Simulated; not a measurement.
Zn3Sb4O6F6 (I-43m), computed twice by G0W0.

```cif
data_structure
_symmetry_space_group_name_H-M 'P 1'
_symmetry_Int_Tables_number 1
_cell_length_a 7.0400
_cell_length_b 7.0400
_cell_length_c 7.0400
_cell_angle_alpha 109.471
_cell_angle_beta 109.471
_cell_angle_gamma 109.471
_cell_volume 268.59
loop_
_atom_site_label
_atom_site_type_symbol
_atom_site_fract_x
_atom_site_fract_y
_atom_site_fract_z
_atom_site_occupancy
Zn1 Zn 0.00000 0.50000 0.50000 1
Zn2 Zn 0.50000 0.00000 0.50000 1
Zn3 Zn 0.50000 0.50000 0.00000 1
Sb4 Sb 0.32634 0.00000 0.00000 1
Sb5 Sb 0.00000 0.00000 0.32634 1
Sb6 Sb 0.00000 0.32634 0.00000 1
Sb7 Sb 0.67366 0.67366 0.67366 1
O8 O 0.00000 0.74882 0.74882 1
O9 O 0.25118 0.00000 0.25118 1
O10 O 0.00000 0.25118 0.25118 1
O11 O 0.74882 0.00000 0.74882 1
O12 O 0.25118 0.25118 0.00000 1
O13 O 0.74882 0.74882 0.00000 1
F14 F 0.25000 0.75000 0.50000 1
F15 F 0.75000 0.25000 0.50000 1
F16 F 0.50000 0.25000 0.75000 1
F17 F 0.50000 0.75000 0.25000 1
F18 F 0.75000 0.50000 0.25000 1
F19 F 0.25000 0.50000 0.75000 1
```

Geometry: measured cell, ions relaxed with PBE. The runs that relaxed it are not among those shown. Spin-orbit coupling is left out unless a run names it.

The first (start PBE, 4×4×4 mesh, 1010 empty bands, screening to 140 eV, PAW set soft_1 files; 1 × NVIDIA H100 80GB HBM3 (shared by 6 runs) with 2 threads of AMD EPYC 7R13 (Zen 3), shared host) gave, on its mesh: starting gap 2.82 eV, G0W0 gap 4.87 eV, RPA ε∞ (mean) 3.59, 1.9 min.

The second gave: starting gap 2.82 eV, G0W0 gap 4.87 eV, RPA ε∞ (mean) 3.59, 27 s.

Question: What was changed in the input? Choose among start, files, mesh, bands and cutoff, frequency model or another key.

Changed: empty bands from 1010 to 166 and screening cutoff (eV) from 140.0 to 42. The starting gap stayed, which rules out the functional and points to the GW step. Other changes could give like numbers; this is the one that was made.

Limits: not at the basis limit; d shell near the gap, gap tends to lie low; no spin-orbit coupling.

[Paths, hosts, dates, memory and timing lines, banners, echoed tables and standing remarks are left out of the program output.]

[Logs are printed without paths, hosts, clocks, repeated set-up lines and the standing remarks that a program may print on its own settings, such as how far it seeks lower states.]

[Runs of the session that timed out or met a known fault of the program may be left out.]

[Cells called generated may have been cut or substituted from an entry of the Crystallography Open Database or the Materials Project.]

[Hosts, paths, dates, database ids (printed as entryN), source tags and the programs' standing remarks are cut or masked in the printed files.]
